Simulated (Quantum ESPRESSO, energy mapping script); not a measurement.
**MnPt: energy mapping under PBE, QE, GBRV (isotropic strain to volume × 0.94)**

Wanted: the magnetic order of MnPt, its couplings and an estimate of its ordering temperature, by PBE, QE, GBRV.

Calculated with Quantum ESPRESSO 7.5; PBE; plane waves, collinear spin, no spin–orbit coupling.

## (1) Starting point

It takes space group P4/mmm (No. 123, tetragonal). Conventional cell: a = 2.772 Å, b = 2.772 Å, c = 3.585 Å, α = 90.00°, β = 90.00°, γ = 90.00°. Nearest to Mn lie 8 Pt at 2.66 Å and 4 Mn at 2.77 Å. Nearest to Pt lie 8 Mn at 2.66 Å and 4 Pt at 2.77 Å. Farther neighbours are not listed.

This cell differs from the given one by: isotropic strain to volume × 0.94. Atoms follow the cell and are not relaxed.

A plain semilocal functional is the cheapest rung. It tends to spread open shells too far. These runs use Quantum ESPRESSO.

## (2) Parallel start in cell A (4 atoms)

Each cell gets its own parallel run on the same mesh, so that most of the mesh error cancels in the differences.

The potential files are GBRV's for PBE; pw.x takes the functional from them.

Contents of pw.in:

```
&control
  calculation = 'scf'
  prefix = 'pw'
  outdir = './tmp/'
  pseudo_dir = './pseudo/'
  verbosity = 'low'
/
&system
  ibrav = 0
  nat = 4
  ntyp = 2
  ecutwfc = 45
  ecutrho = 360
  nbnd = 52
  occupations = 'smearing'
  smearing = 'fd'
  degauss = 0.00734986
  nspin = 2
  starting_magnetization(1) = 0.2333
/
&electrons
  conv_thr = 1.0e-08
  electron_maxstep = 120
  mixing_beta = 0.3
  mixing_mode = 'plain'
/
ATOMIC_SPECIES
  Mn 54.9380 Mn.upf
  Pt 195.0840 Pt.upf
CELL_PARAMETERS angstrom
  -2.77222869 0.00000000 0.00000000
  0.00000000 2.77222869 3.58528516
  0.00000000 2.77222869 -3.58528516
ATOMIC_POSITIONS crystal
  Mn 0.00000000 0.00000000 0.00000000
  Mn 0.00000000 0.50000000 0.50000000
  Pt 0.50000000 0.50000000 0.00000000
  Pt 0.50000000 0.00000000 0.50000000
K_POINTS automatic
  12 8 8 0 0 0
```

On the command line:

```bash
> OMP_NUM_THREADS=1 mpirun -n 8 pw.x -nk 8 -in pw.in > pw.out
```

Output:

```text
Program PWSCF v.7.5 starts
[...]
unit-cell volume          =     371.8848 (a.u.)^3
     number of atoms/cell      =            4
[...]
number of electrons       =        62.00
     number of Kohn-Sham states=           52
     kinetic-energy cutoff     =      45.0000  Ry
     charge density cutoff     =     360.0000  Ry
     scf convergence threshold =      1.0E-08
[...]
Exchange-correlation=  SLA  PW   PBX  PBC
[...]
atomic species   magnetization
[...]
8 Sym. Ops., with inversion, found
[...]
number of k points=   147  Fermi-Dirac smearing, width (Ry)=  0.0073
[...]
iteration #  1     ecut=    45.00 Ry     beta= 0.30
[...]
total energy              =    -843.24186523 Ry
     estimated scf accuracy    <       4.54249297 Ry
     total magnetization       =     4.65 Bohr mag/cell
     absolute magnetization    =     5.04 Bohr mag/cell
     iteration #  2     ecut=    45.00 Ry     beta= 0.30
[...]
total energy              =    -843.46242546 Ry
     estimated scf accuracy    <       1.72928071 Ry
     total magnetization       =     6.16 Bohr mag/cell
     absolute magnetization    =     6.22 Bohr mag/cell
     iteration #  3     ecut=    45.00 Ry     beta= 0.30
[...]
total energy              =    -843.67433907 Ry
     estimated scf accuracy    <       1.89420788 Ry
     total magnetization       =     5.48 Bohr mag/cell
     absolute magnetization    =     5.68 Bohr mag/cell
     iteration #  4     ecut=    45.00 Ry     beta= 0.30
[...]
total energy              =    -843.87790436 Ry
     estimated scf accuracy    <       0.03884580 Ry
     total magnetization       =     7.10 Bohr mag/cell
     absolute magnetization    =     7.19 Bohr mag/cell
     iteration #  5     ecut=    45.00 Ry     beta= 0.30
[...]
total energy              =    -843.88567778 Ry
     estimated scf accuracy    <       0.01171913 Ry
     total magnetization       =     7.15 Bohr mag/cell
     absolute magnetization    =     7.26 Bohr mag/cell
     iteration #  6     ecut=    45.00 Ry     beta= 0.30
[...]
total energy              =    -843.88982480 Ry
     estimated scf accuracy    <       0.00274298 Ry
     total magnetization       =     7.60 Bohr mag/cell
     absolute magnetization    =     7.76 Bohr mag/cell
     iteration #  7     ecut=    45.00 Ry     beta= 0.30
[...]
total energy              =    -843.89026191 Ry
     estimated scf accuracy    <       0.00257643 Ry
     total magnetization       =     7.69 Bohr mag/cell
     absolute magnetization    =     7.85 Bohr mag/cell
     iteration #  8     ecut=    45.00 Ry     beta= 0.30
[...]
total energy              =    -843.89072508 Ry
     estimated scf accuracy    <       0.00225556 Ry
     total magnetization       =     7.72 Bohr mag/cell
     absolute magnetization    =     7.89 Bohr mag/cell
     iteration #  9     ecut=    45.00 Ry     beta= 0.30
[...]
total energy              =    -843.89134277 Ry
     estimated scf accuracy    <       0.00025577 Ry
     total magnetization       =     7.88 Bohr mag/cell
     absolute magnetization    =     8.07 Bohr mag/cell
     iteration # 10     ecut=    45.00 Ry     beta= 0.30
[...]
total energy              =    -843.89138320 Ry
     estimated scf accuracy    <       0.00005771 Ry
     total magnetization       =     7.90 Bohr mag/cell
     absolute magnetization    =     8.09 Bohr mag/cell
     iteration # 11     ecut=    45.00 Ry     beta= 0.30
[...]
total energy              =    -843.89141004 Ry
     estimated scf accuracy    <       0.00000494 Ry
     total magnetization       =     7.93 Bohr mag/cell
     absolute magnetization    =     8.13 Bohr mag/cell
     iteration # 12     ecut=    45.00 Ry     beta= 0.30
[...]
total energy              =    -843.89140891 Ry
     estimated scf accuracy    <       0.00001011 Ry
     total magnetization       =     7.93 Bohr mag/cell
     absolute magnetization    =     8.12 Bohr mag/cell
     iteration # 13     ecut=    45.00 Ry     beta= 0.30
[...]
total energy              =    -843.89141273 Ry
     estimated scf accuracy    <       0.00000047 Ry
     total magnetization       =     7.94 Bohr mag/cell
     absolute magnetization    =     8.13 Bohr mag/cell
     iteration # 14     ecut=    45.00 Ry     beta= 0.30
[...]
total energy              =    -843.89141291 Ry
     estimated scf accuracy    <       0.00000005 Ry
     total magnetization       =     7.93 Bohr mag/cell
     absolute magnetization    =     8.13 Bohr mag/cell
     iteration # 15     ecut=    45.00 Ry     beta= 0.30
[...]
total energy              =    -843.89141297 Ry
     estimated scf accuracy    <       0.00000002 Ry
     total magnetization       =     7.93 Bohr mag/cell
     absolute magnetization    =     8.12 Bohr mag/cell
     iteration # 16     ecut=    45.00 Ry     beta= 0.30
[...]
Magnetic moment per site  (integrated on atomic sphere of radius R)
     atom   1 (R=0.395)  charge= 13.5942  magn=  3.5294
     atom   2 (R=0.395)  charge= 13.5942  magn=  3.5294
     atom   3 (R=0.395)  charge= 13.7597  magn=  0.3570
     atom   4 (R=0.395)  charge= 13.7597  magn=  0.3570
     End of self-consistent calculation
     Number of k-points >= 100: set verbosity='high' to print the bands.
     the Fermi energy is    20.4809 ev
!    total energy              =    -843.89141300 Ry
     estimated scf accuracy    <          4.9E-10 Ry
     smearing contrib. (-TS)   =      -0.00824720 Ry
     internal energy E=F+TS    =    -843.88316580 Ry
     The total energy is F=E-TS. E is the sum of the following terms:
     one-electron contribution =    -219.14691178 Ry
     hartree contribution      =     155.67075198 Ry
     xc contribution           =    -167.41450554 Ry
     ewald contribution        =    -612.99250046 Ry
     total magnetization       =     7.93 Bohr mag/cell
     absolute magnetization    =     8.13 Bohr mag/cell
     convergence has been achieved in  16 iterations
=------------------------------------------------------------------------------=
   JOB DONE.
=------------------------------------------------------------------------------=
```

The job ended after 79 s (8 MPI ranks of Arm Neoverse V2, shared host; peak memory 1.1 GiB).

Spin moment in the sphere by atom:

```tsv
atom	spin moment in the sphere (μB)
Mn1	3.53
Mn2	3.53
Pt3	0.36
Pt4	0.36
```

The run ends ferromagnetic.

## (3) Compensated +− start in cell A (4 atoms)

This order reverses 2 of the 4 neighbours at 2.77 Å, 2 of the 2 neighbours at 3.58 Å and 4 of the 4 neighbours at 3.92 Å, counted for an average magnetic atom.

pw.in: that of step 2 with these lines changed.

```diff
@@ -10,6 +10,6 @@
   nat = 4
-  ntyp = 2
+  ntyp = 3
   ecutwfc = 45
   ecutrho = 360
-  nbnd = 52
+  nbnd = 49
   occupations = 'smearing'
@@ -19,2 +19,3 @@
   starting_magnetization(1) = 0.2333
+  starting_magnetization(2) = -0.2333
 /
@@ -27,3 +28,4 @@
 ATOMIC_SPECIES
-  Mn 54.9380 Mn.upf
+  Mn1 54.9380 Mn.upf
+  Mn2 54.9380 Mn.upf
   Pt 195.0840 Pt.upf
@@ -34,4 +36,4 @@
 ATOMIC_POSITIONS crystal
-  Mn 0.00000000 0.00000000 0.00000000
-  Mn 0.00000000 0.50000000 0.50000000
+  Mn1 0.00000000 0.00000000 0.00000000
+  Mn2 0.00000000 0.50000000 0.50000000
   Pt 0.50000000 0.50000000 0.00000000
```

Output:

```text
[banner, memory and clock lines left out]
Program PWSCF v.7.5 starts
[...]
unit-cell volume          =     371.8848 (a.u.)^3
     number of atoms/cell      =            4
[...]
number of electrons       =        62.00
     number of Kohn-Sham states=           49
     kinetic-energy cutoff     =      45.0000  Ry
     charge density cutoff     =     360.0000  Ry
     scf convergence threshold =      1.0E-08
[...]
Exchange-correlation=  SLA  PW   PBX  PBC
[...]
atomic species   magnetization
[...]
8 Sym. Ops., with inversion, found
[...]
number of k points=   147  Fermi-Dirac smearing, width (Ry)=  0.0073
[...]
iteration #  1     ecut=    45.00 Ry     beta= 0.30
[...]
total energy              =    -843.28092230 Ry
     estimated scf accuracy    <       4.48362283 Ry
     total magnetization       =    -0.00 Bohr mag/cell
     absolute magnetization    =     5.16 Bohr mag/cell
     iteration #  2     ecut=    45.00 Ry     beta= 0.30
[...]
total energy              =    -843.49380213 Ry
     estimated scf accuracy    <       1.64291763 Ry
     total magnetization       =    -0.00 Bohr mag/cell
     absolute magnetization    =     6.21 Bohr mag/cell
     iteration #  3     ecut=    45.00 Ry     beta= 0.30
[...]
total energy              =    -843.68279095 Ry
     estimated scf accuracy    <       1.94904317 Ry
     total magnetization       =    -0.00 Bohr mag/cell
     absolute magnetization    =     5.61 Bohr mag/cell
[...]
total energy              =    -843.90147017 Ry
[...]
iteration # 13     ecut=    45.00 Ry     beta= 0.30
[...]
total energy              =    -843.90147047 Ry
     estimated scf accuracy    <       0.00000005 Ry
     total magnetization       =     0.00 Bohr mag/cell
     absolute magnetization    =     7.43 Bohr mag/cell
     iteration # 14     ecut=    45.00 Ry     beta= 0.30
[...]
Magnetic moment per site  (integrated on atomic sphere of radius R)
     atom   1 (R=0.395)  charge= 13.5899  magn=  3.4883
     atom   2 (R=0.395)  charge= 13.5898  magn= -3.4883
     atom   3 (R=0.395)  charge= 13.7577  magn=  0.0000
     atom   4 (R=0.395)  charge= 13.7577  magn=  0.0000
     End of self-consistent calculation
     Number of k-points >= 100: set verbosity='high' to print the bands.
     the Fermi energy is    20.6632 ev
!    total energy              =    -843.90147051 Ry
     estimated scf accuracy    <          3.1E-09 Ry
     smearing contrib. (-TS)   =      -0.00782607 Ry
     internal energy E=F+TS    =    -843.89364444 Ry
     The total energy is F=E-TS. E is the sum of the following terms:
     one-electron contribution =    -219.00123688 Ry
     hartree contribution      =     155.46137234 Ry
     xc contribution           =    -167.36127944 Ry
     ewald contribution        =    -612.99250046 Ry
     total magnetization       =     0.00 Bohr mag/cell
     absolute magnetization    =     7.43 Bohr mag/cell
     convergence has been achieved in  14 iterations
```

It took 66 s on 8 MPI ranks; peak memory 1.1 GiB; 8.7 min of CPU time.

Spin moment in the sphere by atom:

```tsv
atom	spin moment in the sphere (μB)
Mn1	3.49
Mn2	-3.49
Pt3	0.00
Pt4	0.00
```

The run ends antiferromagnetic, 69.85 meV a magnetic atom below the parallel order of its cell (energies taken at zero occupation width, not the printed F).

## (4) Parallel start in cell B (4 atoms)

The parallel order again, as the reference for this cell.

This run holds the same structure in another cell (b 4.532 → 2.772 Å, c 4.532 → 7.171 Å, α 104.6 → 90.0°).

Contents of pw.in:

```
&control
  calculation = 'scf'
  prefix = 'pw'
  outdir = './tmp/'
  pseudo_dir = './pseudo/'
  verbosity = 'low'
/
&system
  ibrav = 0
  nat = 4
  ntyp = 2
  ecutwfc = 45
  ecutrho = 360
  nbnd = 52
  occupations = 'smearing'
  smearing = 'fd'
  degauss = 0.00734986
  nspin = 2
  starting_magnetization(1) = 0.2333
/
&electrons
  conv_thr = 1.0e-08
  electron_maxstep = 120
  mixing_beta = 0.3
  mixing_mode = 'plain'
/
ATOMIC_SPECIES
  Mn 54.9380 Mn.upf
  Pt 195.0840 Pt.upf
CELL_PARAMETERS angstrom
  2.77222869 0.00000000 0.00000000
  0.00000000 2.77222869 0.00000000
  0.00000000 0.00000000 7.17057032
ATOMIC_POSITIONS crystal
  Mn 0.00000000 0.00000000 0.00000000
  Mn 0.00000000 0.00000000 0.50000000
  Pt 0.50000000 0.50000000 0.25000000
  Pt 0.50000000 0.50000000 0.75000000
K_POINTS automatic
  12 12 5 0 0 0
```

Output:

```text
[banner, memory and clock lines left out]
Program PWSCF v.7.5 starts
[...]
unit-cell volume          =     371.8848 (a.u.)^3
     number of atoms/cell      =            4
[...]
number of electrons       =        62.00
     number of Kohn-Sham states=           52
     kinetic-energy cutoff     =      45.0000  Ry
     charge density cutoff     =     360.0000  Ry
[...]
internal energy E=F+TS    =    -843.88338493 Ry
     The total energy is F=E-TS. E is the sum of the following terms:
     one-electron contribution =    -219.14660279 Ry
     hartree contribution      =     155.67543672 Ry
     xc contribution           =    -167.41971840 Ry
     ewald contribution        =    -612.99250046 Ry
     total magnetization       =     7.98 Bohr mag/cell
     absolute magnetization    =     8.17 Bohr mag/cell
     convergence has been achieved in  16 iterations
[key lines of the parts left out:]
!    total energy              =    -843.89151240 Ry
the Fermi energy is    20.4784 ev
```

It took 44 s on 8 MPI ranks; peak memory 0.95 GiB.

The run ends ferromagnetic. For each magnetic atom its energy differs from the parallel run of the first cell by -1.08 meV, an error that one common reference would have brought in.

## (5) Run 4 (compensated +−; cell B, 4 atoms)

This order reverses 0 of the 4 neighbours at 2.77 Å, 2 of the 2 neighbours at 3.58 Å and 0 of the 4 neighbours at 3.92 Å, counted for an average magnetic atom.

pw.in: that of step 4 with these lines changed.

```diff
@@ -10,6 +10,6 @@
   nat = 4
-  ntyp = 2
+  ntyp = 3
   ecutwfc = 45
   ecutrho = 360
-  nbnd = 52
+  nbnd = 49
   occupations = 'smearing'
@@ -19,2 +19,3 @@
   starting_magnetization(1) = 0.2333
+  starting_magnetization(2) = -0.2333
 /
@@ -27,3 +28,4 @@
 ATOMIC_SPECIES
-  Mn 54.9380 Mn.upf
+  Mn1 54.9380 Mn.upf
+  Mn2 54.9380 Mn.upf
   Pt 195.0840 Pt.upf
@@ -34,4 +36,4 @@
 ATOMIC_POSITIONS crystal
-  Mn 0.00000000 0.00000000 0.00000000
-  Mn 0.00000000 0.00000000 0.50000000
+  Mn1 0.00000000 0.00000000 0.00000000
+  Mn2 0.00000000 0.00000000 0.50000000
   Pt 0.50000000 0.50000000 0.25000000
```

Output:

```text
[banner, memory and clock lines left out]
Program PWSCF v.7.5 starts
[...]
unit-cell volume          =     371.8848 (a.u.)^3
     number of atoms/cell      =            4
[...]
number of electrons       =        62.00
     number of Kohn-Sham states=           49
     kinetic-energy cutoff     =      45.0000  Ry
     charge density cutoff     =     360.0000  Ry
[...]
internal energy E=F+TS    =    -843.89500522 Ry
     The total energy is F=E-TS. E is the sum of the following terms:
     one-electron contribution =    -219.16597475 Ry
     hartree contribution      =     155.67928012 Ry
     xc contribution           =    -167.41581013 Ry
     ewald contribution        =    -612.99250046 Ry
     total magnetization       =    -0.00 Bohr mag/cell
     absolute magnetization    =     7.75 Bohr mag/cell
     convergence has been achieved in  15 iterations
[key lines of the parts left out:]
!    total energy              =    -843.90212004 Ry
the Fermi energy is    20.5632 ev
```

The job ended after 39 s (8 MPI ranks; peak memory 0.95 GiB).

The run ends antiferromagnetic, 75.61 meV a magnetic atom below the parallel order of its cell (energies taken at zero occupation width, not the printed F).

## (6) Order 5: parallel, cell C of 4 atoms

A new cell needs its own zero of energy.

This run holds the same structure in another cell (a 2.772 → 3.585 Å, b 2.772 → 3.921 Å, c 7.171 → 3.921 Å).

Contents of pw.in:

```
&control
  calculation = 'scf'
  prefix = 'pw'
  outdir = './tmp/'
  pseudo_dir = './pseudo/'
  verbosity = 'low'
/
&system
  ibrav = 0
  nat = 4
  ntyp = 2
  ecutwfc = 45
  ecutrho = 360
  nbnd = 52
  occupations = 'smearing'
  smearing = 'fd'
  degauss = 0.00734986
  nspin = 2
  starting_magnetization(1) = 0.2333
/
&electrons
  conv_thr = 1.0e-08
  electron_maxstep = 120
  mixing_beta = 0.3
  mixing_mode = 'plain'
/
ATOMIC_SPECIES
  Mn 54.9380 Mn.upf
  Pt 195.0840 Pt.upf
CELL_PARAMETERS angstrom
  0.00000000 0.00000000 -3.58528516
  2.77222869 2.77222869 0.00000000
  2.77222869 -2.77222869 0.00000000
ATOMIC_POSITIONS crystal
  Mn 0.00000000 0.00000000 0.00000000
  Mn 0.00000000 0.50000000 0.50000000
  Pt 0.50000000 0.50000000 0.00000000
  Pt 0.50000000 0.00000000 0.50000000
K_POINTS automatic
  9 8 8 0 0 0
```

Output:

```text
[banner, memory and clock lines left out]
Program PWSCF v.7.5 starts
[...]
unit-cell volume          =     371.8848 (a.u.)^3
     number of atoms/cell      =            4
[...]
number of electrons       =        62.00
     number of Kohn-Sham states=           52
     kinetic-energy cutoff     =      45.0000  Ry
     charge density cutoff     =     360.0000  Ry
[...]
internal energy E=F+TS    =    -843.88288106 Ry
     The total energy is F=E-TS. E is the sum of the following terms:
     one-electron contribution =    -219.15405599 Ry
     hartree contribution      =     155.67282687 Ry
     xc contribution           =    -167.40915148 Ry
     ewald contribution        =    -612.99250046 Ry
     total magnetization       =     7.88 Bohr mag/cell
     absolute magnetization    =     8.08 Bohr mag/cell
     convergence has been achieved in  15 iterations
[key lines of the parts left out:]
!    total energy              =    -843.89127771 Ry
the Fermi energy is    20.4914 ev
```

Run time: 32 s. Hardware: 8 MPI ranks; peak memory 0.94 GiB.

The run ends ferromagnetic. For each magnetic atom its energy differs from the parallel run of the first cell by 1.43 meV, an error that one common reference would have brought in.

## (7) Run 6 (compensated +−; cell C, 4 atoms)

This order reverses 4 of the 4 neighbours at 2.77 Å, 0 of the 2 neighbours at 3.58 Å and 0 of the 4 neighbours at 3.92 Å, counted for an average magnetic atom.

pw.in: that of step 6 with these lines changed.

```diff
@@ -10,6 +10,6 @@
   nat = 4
-  ntyp = 2
+  ntyp = 3
   ecutwfc = 45
   ecutrho = 360
-  nbnd = 52
+  nbnd = 49
   occupations = 'smearing'
@@ -19,2 +19,3 @@
   starting_magnetization(1) = 0.2333
+  starting_magnetization(2) = -0.2333
 /
@@ -27,3 +28,4 @@
 ATOMIC_SPECIES
-  Mn 54.9380 Mn.upf
+  Mn1 54.9380 Mn.upf
+  Mn2 54.9380 Mn.upf
   Pt 195.0840 Pt.upf
@@ -34,4 +36,4 @@
 ATOMIC_POSITIONS crystal
-  Mn 0.00000000 0.00000000 0.00000000
-  Mn 0.00000000 0.50000000 0.50000000
+  Mn1 0.00000000 0.00000000 0.00000000
+  Mn2 0.00000000 0.50000000 0.50000000
   Pt 0.50000000 0.50000000 0.00000000
```

Output:

```text
[banner, memory and clock lines left out]
Program PWSCF v.7.5 starts
[...]
unit-cell volume          =     371.8848 (a.u.)^3
     number of atoms/cell      =            4
[...]
number of electrons       =        62.00
     number of Kohn-Sham states=           49
     kinetic-energy cutoff     =      45.0000  Ry
     charge density cutoff     =     360.0000  Ry
[...]
internal energy E=F+TS    =    -843.94431867 Ry
     The total energy is F=E-TS. E is the sum of the following terms:
     one-electron contribution =    -218.90121458 Ry
     hartree contribution      =     155.31101666 Ry
     xc contribution           =    -167.36162030 Ry
     ewald contribution        =    -612.99250046 Ry
     total magnetization       =    -0.00 Bohr mag/cell
     absolute magnetization    =     7.58 Bohr mag/cell
     convergence has been achieved in  13 iterations
[key lines of the parts left out:]
!    total energy              =    -843.94649993 Ry
the Fermi energy is    20.8891 ev
```

Elapsed: 27 s, on 8 MPI ranks; peak memory 0.95 GiB; 3.6 min of CPU time.

The run ends antiferromagnetic, 396.81 meV a magnetic atom below the parallel order of its cell (energies taken at zero occupation width, not the printed F).

(Part 1 of 2 ends here.)

[Logs and program files are shortened in this print: banners, set-up blocks, solver, clock and traceback lines can be left out without a mark of their own.]

[Logs are printed without paths, hosts, clocks, repeated set-up lines and the standing remarks that a program may print on its own settings, such as how far it seeks lower states.]

[Hosts, paths, dates, database ids (printed as entryN), source tags and the programs' standing remarks are cut or masked in the printed files.]

[Where a cell is said to come from a database of computed structures, the database is the Materials Project.]
